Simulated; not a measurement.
## I_Cl (+1) in a 54-atom cell of SrCl2 (Fm-3m)

How does the lattice of SrCl2 (Fm-3m) respond to I_Cl at charge +1, and which states lie at the filling edge? The model is a cell of 54 host atoms with 1 Cl taken out and 1 I put in.

Program: an electronic-structure code. Level of theory: plane-wave PAW DFT, PBEsol and HSE06; relaxation and single points of a defect supercell at fixed charge in a uniform background. Results are calculated unless marked as measured.

This is a report of a sequence of runs, with most program output left out.

In doubt: a hybrid run on one k-point (steps 3, 4), which bears on gaps, levels and energies.

## 1. The structure

The cell holds 54 atoms: 18 Sr, 35 Cl and 1 I. Its edges and angles: a = 9.769 Å, b = 14.653 Å, c = 14.653 Å, α = 60.0°, β = 60.0°, γ = 60.0°. It derives from SrCl2 (space group Fm-3m). Nearest the centre at fractional (0.625, 0.417, 0.417): I42 at 0.00 Å, Sr43 at 2.99 Å, Sr13 at 2.99 Å, Sr49 at 2.99 Å, Sr40 at 2.99 Å, Cl5 at 3.45 Å, Cl11 at 3.45 Å, Cl32 at 3.45 Å. The cell carries charge +1.

As a file:

```xyz
54
Lattice="0.0000 6.9077 6.9077 10.3615 0.0000 10.3615 10.3615 10.3615 0.0000" Properties=species:S:1:pos:R:3 pbc="T T T"
Sr    0.0000    0.0000    0.0000
Cl    5.1807    5.1807    5.1807
Cl    1.7269    1.7269    1.7269
Sr    3.4538    3.4538    0.0000
Cl    8.6346    8.6346    5.1807
Cl    5.1807    5.1807    1.7269
Sr    6.9077    6.9077    0.0000
Cl   12.0884   12.0884    5.1807
Cl    8.6346    8.6346    1.7269
Sr    3.4538    0.0000    3.4538
Cl    8.6346    5.1807    8.6346
Cl    5.1807    1.7269    5.1807
Sr    6.9077    3.4538    3.4538
Cl   12.0884    8.6346    8.6346
Cl    8.6346    5.1807    5.1807
Sr   10.3615    6.9077    3.4538
Cl   15.5422   12.0884    8.6346
Cl   12.0884    8.6346    5.1807
Sr    6.9077    0.0000    6.9077
Cl   12.0884    5.1807   12.0884
Cl    8.6346    1.7269    8.6346
Sr   10.3615    3.4538    6.9077
Cl   15.5422    8.6346   12.0884
Cl   12.0884    5.1807    8.6346
Sr   13.8153    6.9077    6.9077
Cl   18.9961   12.0884   12.0884
Cl   15.5422    8.6346    8.6346
Sr    0.0000    3.4538    3.4538
Cl    5.1807    8.6346    8.6346
Cl    1.7269    5.1807    5.1807
Sr    3.4538    6.9077    3.4538
Cl    8.6346   12.0884    8.6346
Cl    5.1807    8.6346    5.1807
Sr    6.9077   10.3615    3.4538
Cl   12.0884   15.5422    8.6346
Cl    8.6346   12.0884    5.1807
Sr    3.4538    3.4538    6.9077
Cl    8.6346    8.6346   12.0884
Cl    5.1807    5.1807    8.6346
Sr    6.9077    6.9077    6.9077
Cl   12.0884   12.0884   12.0884
I     8.6346    8.6346    8.6346
Sr   10.3615   10.3615    6.9077
Cl   15.5422   15.5422   12.0884
Cl   12.0884   12.0884    8.6346
Sr    6.9077    3.4538   10.3615
Cl   12.0884    8.6346   15.5422
Cl    8.6346    5.1807   12.0884
Sr   10.3615    6.9077   10.3615
Cl   15.5422   12.0884   15.5422
Cl   12.0884    8.6346   12.0884
Sr   13.8153   10.3615   10.3615
Cl   18.9961   15.5422   15.5422
Cl   15.5422   12.0884   12.0884
```

Screening for the image-charge correction: ε∞ = 3.02, ε0 = 7.80, from a response run on this crystal (DFPT, PBEsol) at that run's own cell.

The cell's shortest repeat is 9.8 Å.

The total moment is held at 1 μB.

## 2. Relaxing the atoms, PBEsol

Each atom starts 0.05 Å or so off its site in a random direction: a symmetric start keeps its symmetry, and would miss off-centre moves and Jahn–Teller distortions. Forces are taken at one point at (¼, ¼, ¼). The cell holds 1 electron fewer than the neutral one, with a uniform background that keeps it neutral on the whole. The electron count is odd, so at least one spin is unpaired; this run locks the moment at 1 μB.

A first try with fixed occupations did not converge (80 cycles in all, 1.7 min). This run has a Fermi–Dirac width of 0.01 eV.

File qp1_M1.relax_smeared/input.yaml:

```yaml
crystal:
  lattice:
    - [0.0, 3.45382961, 3.45382961]
    - [3.45382961, 0.0, 3.45382961]
    - [3.45382961, 3.45382961, 0.0]
  atoms:
    - { symbol: Sr, position: [0.0, 0.0, 0.0] }
    - { symbol: Cl, position: [0.75, 0.75, 0.75] }
    - { symbol: Cl, position: [0.25, 0.25, 0.25] }
  supercell: [2, 3, 3]
  defects: [{ substitution: { at: 41, symbol: I } }]
total_charge: 1
basis:
  ecutwfc: 420
  xc_grid: 2
hamiltonian:
  xc: pbesol
kpoints:
  mp_grid: { grid: [1, 1, 1], shift: [0.25, 0.25, 0.25] }
magnetization:
  spin_polarized: true
  initial_magnetization: 1
  spin_locking: { lock_magnetization: hard }
scf:
  occupations: { method: fermi_dirac, width: 0.01 }
  max_iter: 80
output:
  forces: true
  charged_corrections:
    epsilon: 3.02
    static_epsilon: 7.8
    defect_position: [0.625, 0.416667, 0.416667]
relax:
  f_tol: 0.02
  max_steps: 60
  random_displacement: { amplitude: 0.05, seed: 7787 }
checkpoint:
  write: "../qp1_M1.relax_smeared.run"
  compress: false
  write_wavefunctions: true
  write_every: 100000
```

Run with:

```
$ dft run input.yaml --threads 8 --pin off --max-ram 17899MiB --backend cpu --events-out ev --progress --plain --runs-dir out
```

Elapsed: 3.2 min, on 8 threads of Arm Neoverse V2, shared host; peak memory 4.3 GiB.

Step by step:

```csv
step,energy less that of the first step (eV),largest force component (eV/Å)
1,0.0000,1.0560
2,-0.6674,0.3286
3,-0.8463,0.1019
4,-0.8750,0.1652
5,-0.9164,0.2459
6,-0.9744,0.1853
7,-0.8673,0.5645
8,-1.0133,0.0479
9,-1.0159,0.0157
```

Relaxation step 7 was tried and not accepted.

The atoms that moved most (Å, from the sites as typed, ahead of the random displacement, the mean shift of all atoms taken out):

| atom | dx | dy | dz | length |
| --- | --- | --- | --- | --- |
| Cl32 | 0.007 | -0.373 | 0.001 | 0.373 |
| Cl11 | 0.019 | 0.368 | -0.011 | 0.369 |
| Sr43 | 0.220 | 0.064 | -0.230 | 0.325 |
| Sr49 | 0.213 | -0.081 | 0.204 | 0.306 |
| Sr13 | -0.218 | 0.045 | 0.186 | 0.290 |
| Sr40 | -0.189 | -0.041 | -0.177 | 0.263 |
| Cl9 | 0.006 | -0.193 | -0.032 | 0.196 |
| Cl21 | -0.006 | 0.188 | 0.035 | 0.191 |

The largest force component ends at 0.0157 eV/Å, within the tolerance of 0.02 eV/Å. The energy fell by 1.02 eV, counted from the randomly displaced start.

Neighbours of I42 at the end:

```
atom  distance (Å)
Cl32         3.060
Cl11         3.107
Sr13         3.258
Sr40         3.261
Sr43         3.263
Sr49         3.272
Cl14         3.475
Cl38         3.510
Cl29         3.514
 Cl5         3.517
```

## 3. Relaxation, HSE06

A change of functional changes the forces, most of all where a carrier localises, so the structure is relaxed again under HSE06.

The sampling is now the zone centre alone.

File qp1_M1.hrelax/input.yaml:

```yaml
crystal:
  checkpoint: "../qp1_M1.relax_smeared.run"
  host: checkpoint
total_charge: 1
basis:
  ecutwfc: 420
  xc_grid: 2
hamiltonian:
  xc: hse06
kpoints:
  mp_grid: { grid: [1, 1, 1] }
magnetization:
  spin_polarized: true
  initial_magnetization: 1
  spin_locking: { lock_magnetization: hard }
scf:
  occupations: { method: fermi_dirac, width: 0.01 }
  max_iter: 80
output:
  forces: true
  charged_corrections:
    epsilon: 3.02
    static_epsilon: 7.8
    defect_position: [0.625, 0.416667, 0.416667]
relax:
  f_tol: 0.03
  max_steps: 40
  escape_saddle: false
checkpoint:
  read: "../qp1_M1.relax_smeared.run"
  write: "../qp1_M1.hrelax.run"
  compress: false
  write_wavefunctions: true
  write_every: 100000
```

Wall time 5.6 min (8 threads); peak memory 3.9 GiB; 43 min of CPU time.

The steps of the relaxation:

```csv
step,energy less that of the first step (eV),largest force component (eV/Å)
1,0.0000,0.0964
2,-0.0031,0.0373
3,-0.0044,0.0065
```

The atoms that moved most (Å):

```csv
atom,dx,dy,dz,length
Cl32,0.001,-0.028,0.005,0.028
Cl11,-0.002,0.024,-0.003,0.024
Sr7,0.010,-0.008,0.006,0.014
Sr22,-0.007,0.009,0.006,0.013
Sr46,0.009,0.006,-0.006,0.013
Sr16,-0.006,-0.007,-0.005,0.011
Sr13,-0.008,0.001,0.004,0.009
Sr40,-0.007,-0.002,-0.004,0.008
```

The largest force component ends at 0.0065 eV/Å, within the tolerance of 0.03 eV/Å. The energy fell by 0.00 eV.

Neighbours of I42 at the end:

| atom | distance (Å) |
| --- | --- |
| Cl32 | 3.028 |
| Cl11 | 3.088 |
| Sr13 | 3.261 |
| Sr43 | 3.268 |
| Sr40 | 3.270 |
| Sr49 | 3.278 |
| Cl14 | 3.479 |
| Cl38 | 3.505 |
| Cl29 | 3.511 |
| Cl5 | 3.512 |

## 4. Single point on the relaxed structure

The energy is taken again at one point at (¼, ¼, ¼), on the same structure. This run also reports how far each state near the gap is spread, and the spin density at the nuclei.

The sampling is now one point at (¼, ¼, ¼).

File qp1_M1.hybq/input.yaml:

```yaml
crystal:
  checkpoint: "../qp1_M1.hrelax.run"
  host: checkpoint
total_charge: 1
basis:
  ecutwfc: 420
  xc_grid: 2
hamiltonian:
  xc: hse06
kpoints:
  mp_grid: { grid: [1, 1, 1], shift: [0.25, 0.25, 0.25] }
magnetization:
  spin_polarized: true
  initial_magnetization: 1
  spin_locking: { lock_magnetization: hard }
scf:
  occupations: { method: fermi_dirac, width: 0.01 }
  max_iter: 80
output:
  forces: true
  charged_corrections:
    epsilon: 3.02
    static_epsilon: 7.8
    defect_position: [0.625, 0.416667, 0.416667]
  eigenvalues: true
  eigenstates: { localisation: true }
  populations: true
  efg: {}
  write_density: true
  write_potential: true
  volumetric_format: npy
checkpoint:
  read: "../qp1_M1.hrelax.run"
  write: "../qp1_M1.hybq.run"
  compress: false
  write_wavefunctions: false
  write_every: 100000
```

The job ended after 7.6 min (8 threads; peak memory 6.3 GiB).

Under HSE06 at one point at (¼, ¼, ¼) the largest force component on this structure is 0.01 eV/Å.

From eigenstates.tsv, first k-point; energies on the run's zero. The participation number counts the atoms that a state is spread over, of 54; bands count from 0.

```csv
spin,band,energy (eV),occupation,participation,largest share on,share
down,214,2.332,1.00,23.1,Cl30,0.10
down,215,2.380,1.00,25.1,Cl23,0.07
down,216,2.462,1.00,26.5,Cl3,0.07
down,217,2.482,1.00,27.2,Cl47,0.06
down,218,2.839,1.00,5.4,I42,0.39
down,219,2.849,1.00,5.6,I42,0.38
down,220,4.673,0.00,2.8,I42,0.53
down,221,9.651,0.00,52.6,Cl15,0.03
down,222,9.751,0.00,28.0,Sr13,0.10
down,223,9.765,0.00,33.6,Sr40,0.07
down,224,9.824,0.00,35.7,Sr49,0.06
up,215,2.373,1.00,24.5,Cl23,0.08
up,216,2.450,1.00,26.8,Cl3,0.07
up,217,2.468,1.00,27.2,Cl47,0.06
up,218,2.729,1.00,7.4,I42,0.31
up,219,2.741,1.00,7.8,I42,0.30
up,220,3.020,1.00,3.6,I42,0.43
up,221,9.642,0.00,52.4,Cl15,0.03
up,222,9.722,0.00,28.1,Sr13,0.09
up,223,9.734,0.00,29.7,Sr40,0.09
up,224,9.810,0.00,33.4,Sr49,0.08
up,225,9.864,0.00,41.5,Sr49,0.06
```

Under HSE06 at one point at (¼, ¼, ¼), the highest filled state is spin up, spread over 4 of 54 atoms, and the lowest empty one, 1.65 eV above it, is spin down, spread over 3 of 54 atoms.

Valence electrons by atom (Löwdin), nearest atoms first, with the excess over far atoms of the same element, which can also hold differences between inequivalent host sites (the log counts sites from 0):

```
atom  distance from the centre (Å)  electrons  excess
 I42                          0.04     17.145       -
Cl32                          3.05      7.608  -0.132
Cl11                          3.06      7.633  -0.107
Sr40                          3.23      8.343   0.006
Sr13                          3.27      8.343   0.006
Sr49                          3.29      8.343   0.006
Sr43                          3.29      8.342   0.005
Cl29                          3.48      7.743   0.003
```

The largest moments in the atoms' spheres: I42 0.45, Cl32 0.19, Cl11 0.16, Cl9 0.01, Cl21 0.01, Sr40 0.00 μB.

Isotropic hyperfine couplings from the contact spin densities (Fermi contact term with core polarisation, no dipolar part), the largest:

| atom | isotope | distance from the centre (Å) | contact spin density (e/Å³) | A (MHz) |
| --- | --- | --- | --- | --- |
| Cl32 | 35Cl | 3.05 | 0.865 | 56.2 |
| Cl11 | 35Cl | 3.06 | 0.764 | 49.6 |
| I42 | 127I | 0.04 | -0.248 | -33.2 |
| Cl9 | 35Cl | 6.72 | 0.0307 | 2.0 |
| Cl21 | 35Cl | 6.73 | 0.0258 | 1.7 |
| Cl14 | 35Cl | 3.51 | -0.0133 | -0.9 |
| Cl5 | 35Cl | 3.50 | -0.0132 | -0.9 |
| Cl38 | 35Cl | 3.52 | -0.0132 | -0.9 |
| Cl29 | 35Cl | 3.48 | -0.0130 | -0.8 |
| Sr43 | 87Sr | 3.29 | -0.0171 | 0.5 |

Spin density in the bc plane at fractional x = 0.625, through the centre, with atoms of Cl and I within 0.45 Å of it.

Values in units of 1e-2 e/Å³, 13 rows by 16 columns, each cell a mean:
```
 0.0  0.0  0.0  0.0  0.0  0.0  0.0  0.0  0.0  0.0  0.0  0.0  0.0  0.0  0.0  0.0
 0.0  0.0  0.0  0.0  0.0  0.0  0.0  0.0  0.0  0.0  0.0  0.0  0.0  0.0  0.0  0.0
 0.0  0.0  0.0  0.0  0.0  0.0  0.0  0.0  0.0  0.0  0.0  0.0  0.0  0.0  0.0  0.0
 0.0  0.0  0.0  0.0  0.0  0.0  0.0  0.0  0.0  0.0  0.0  0.0  0.0  0.0  0.0  0.0
 0.0  0.0  0.0  0.0  0.0  0.0  0.0  0.0  0.0  0.0  0.0  0.0  0.0  0.0  0.0  0.0
 0.0  0.0  0.0  0.0  0.1  0.6  0.4  0.0  0.0  0.0  0.0  0.0  0.0  0.0  0.0  0.0
 0.0  0.0  0.0  0.0  0.3  4.9  7.6  1.5  0.0  0.0  0.0  0.0  0.0  0.0  0.0  0.0
 0.0  0.0  0.0  0.0 -0.1  0.0  3.0  1.5 -0.1  0.0  0.0  0.0  0.0  0.0  0.0  0.0
 0.0  0.0  0.0  0.0  0.0  0.3  3.8  7.7  2.3  0.1  0.0  0.0  0.0  0.0  0.0  0.0
 0.0  0.0  0.0  0.0  0.0  0.0  0.1  0.4  0.3  0.0  0.0  0.0  0.0  0.0  0.0  0.0
 0.0  0.0  0.0  0.0  0.0  0.0  0.0  0.0  0.0  0.0  0.0  0.0  0.0  0.0  0.0  0.0
 0.0  0.0  0.0  0.0  0.0  0.0  0.0  0.0  0.0  0.0  0.0  0.0  0.0  0.0  0.0  0.0
 0.0  0.0  0.0  0.0  0.0  0.0  0.0  0.0  0.0  0.0  0.0  0.0  0.0  0.0  0.0  0.0
```
Columns run along b (14.7 Å), rows up along c (14.7 Å). Atoms in or near the plane, at fractional coordinates: Cl at (0.08, 0.08), Cl at (0.08, 0.42), Cl at (0.09, 0.75), Cl at (0.42, 0.08), I at (0.42, 0.42), Cl at (0.41, 0.75), Cl at (0.75, 0.08), Cl at (0.75, 0.42), Cl at (0.75, 0.75).

Electrostatic potential energy in the bc plane at fractional x = 0.625, through the centre, with atoms of Cl and I within 0.45 Å of it. With pseudopotentials it is smooth inside the atoms' cores, unlike the true potential.

Values in eV, 13 rows by 16 columns, each cell a mean:
```
  0   8   9   7  -2  -5   5   9   9   2  -6   3   8   9   5  -3
  5   8  10   9   7   5   6   9  10   9   6   5   8  10   9   7
 -7 -16   7   9   9   1 -18   3   9   9   8 -15  -6   9   9   9
  0 -29  -8   7   5   4 -25 -20   7   5   6 -12 -31   3   6   5
  3   7   8   7   3   3   7   7   8   1  -3   5   7   8   4  -3
  4   8  10  10   7   6   7   9  10   7   4   5   9  10   9   5
 -1   1   9  10   9  -2  -5   4  10  10   8  -4   4  10  10   9
-11 -37  -2   7   7  -1   2  -5   5   7   7 -21 -33   4   7   7
  3  -1   3   4  -2   3   0  -6   4   4   0   3  -2   6   3  -4
  1   7   9   7   1   1   7   9   9   7   1   1   7   9   7   0
  6   8  10  10   8   6   6   9  10  10   8   5   8   9  10   9
-11 -27   3   9   9   1 -31  -8   9   8   8 -24 -21   7   8   9
  3 -17  -4   6   1   4  -9 -13   6   2   2  -1 -18   4   4   2
```
Columns run along b (14.7 Å; values clipped at the 3rd and 97th percentile), rows up along c (14.7 Å). Atoms in or near the plane, at fractional coordinates: Cl at (0.08, 0.08), Cl at (0.08, 0.42), Cl at (0.09, 0.75), Cl at (0.42, 0.08), I at (0.42, 0.42), Cl at (0.41, 0.75), Cl at (0.75, 0.08), Cl at (0.75, 0.42), Cl at (0.75, 0.75).

Valence density in the bc plane at fractional x = 0.625, through the centre, with atoms of Cl and I within 0.45 Å of it. It is the smooth field of the valence electrons, not physical close to the nuclei.

Ten steps, logarithmic in the rise over the least value, from '0' (0 e/Å³) to '9' (14 e/Å³), each cell a mean:
```
21001111001333210011100013332100111001233
21000000000123210000000001222100000000012
11000000000001110000000000011000000000000
12211000000001222100000000012211000000001
34544210000012344431000000124444210000001
24544431000002354454200000024544531000001
13455542100001245455310000012454543100000
11233432101111112343210112211134432101121
21001110000111100011100012321001111000123
21000000000001000000000001221000000000012
10000000000000110000000000001000000000000
22210000000011222110000000012221000000001
34543100000012456532100000124554310000001
35535421000012479985210000024544531000001
13455532000001247986321000012455543100000
11234332111211112344321011111123432111222
21001110012332100111110001222100111001233
21000000000122100000000000122100000000012
10000000000001100000000000001100000000000
12210000000001222100000000012211000000001
34443100000002344431000000124444210000001
35545421000001354454200000024544531000001
13545542100000235455310000012454543100000
11234432111222112343211122211123432111222
```
Columns run along b (14.7 Å), rows up along c (14.7 Å). Atoms in or near the plane, at fractional coordinates: Cl at (0.08, 0.08), Cl at (0.08, 0.42), Cl at (0.09, 0.75), Cl at (0.42, 0.08), I at (0.42, 0.42), Cl at (0.41, 0.75), Cl at (0.75, 0.08), Cl at (0.75, 0.42), Cl at (0.75, 0.75).

## 5. Outcome

```yaml
charge: +1
total_moment: 1.00 μB, locked in the input
energy_gained_in_the_first_finished_relaxation_of_this_state_as_set_up: 1.02 eV, from the randomly displaced start
largest_displacement_from_the_ideal_sites_hse06: 0.40 Å, counted against the far atoms
neighbours_of_i42_hse06: Cl 3.03, Cl 3.09, Sr 3.26, Sr 3.27, Sr 3.27, Sr 3.28 Å
move_of_i42_off_its_site: 0.05 Å
highest_filled_state_at_the_first_k_point: spin up, spread over 4 of 54 atoms
lowest_empty_state_at_the_first_k_point: 1.65 eV above it, spin down, spread over 3 of 54 atoms
largest_moment_in_an_atom_s_sphere: 0.45 μB on I42, 0.0 Å from the centre
largest_contact_hyperfine_coupling: 56 MHz (35Cl, Cl32)
```

What this shows: At charge +1 the cell relaxes by 1.02 eV from its start (a figure that depends in part on that start) in its first finished relaxation; after the last one (HSE06) atoms stand up to 0.40 Å from the ideal sites; at the first k-point the highest filled state is spread over 4 of 54 atoms and the lowest empty one lies 1.65 eV above it. The energy fell by 1.016 eV from the randomly displaced start; against the sites as typed, Cl32 ends farthest off, by 0.37 Å, once the mean shift is taken out. Under HSE06, first to last step the energy falls by 0.004 eV; the largest move, 0.028 Å, is that of Cl32. Fixed occupations did not converge here, and a width of 0.01 eV did. Keep in mind: one k-point off the zone centre stands for the whole zone; spin–orbit coupling, which can matter with heavy atoms, is left out.

[Logs are printed without paths, hosts, clocks, repeated set-up lines and the standing remarks that a program may print on its own settings, such as how far it seeks lower states.]

[Hosts, paths, dates, database ids (printed as entryN), source tags and the programs' standing remarks are cut or masked in the printed files.]

[A defect's name tells the site on which it was built; relaxed atoms can leave that site.]

[For some hosts the program warned that the k-mesh of the response run may be too coarse for force constants and the static dielectric constant; such warnings are not shown here.]
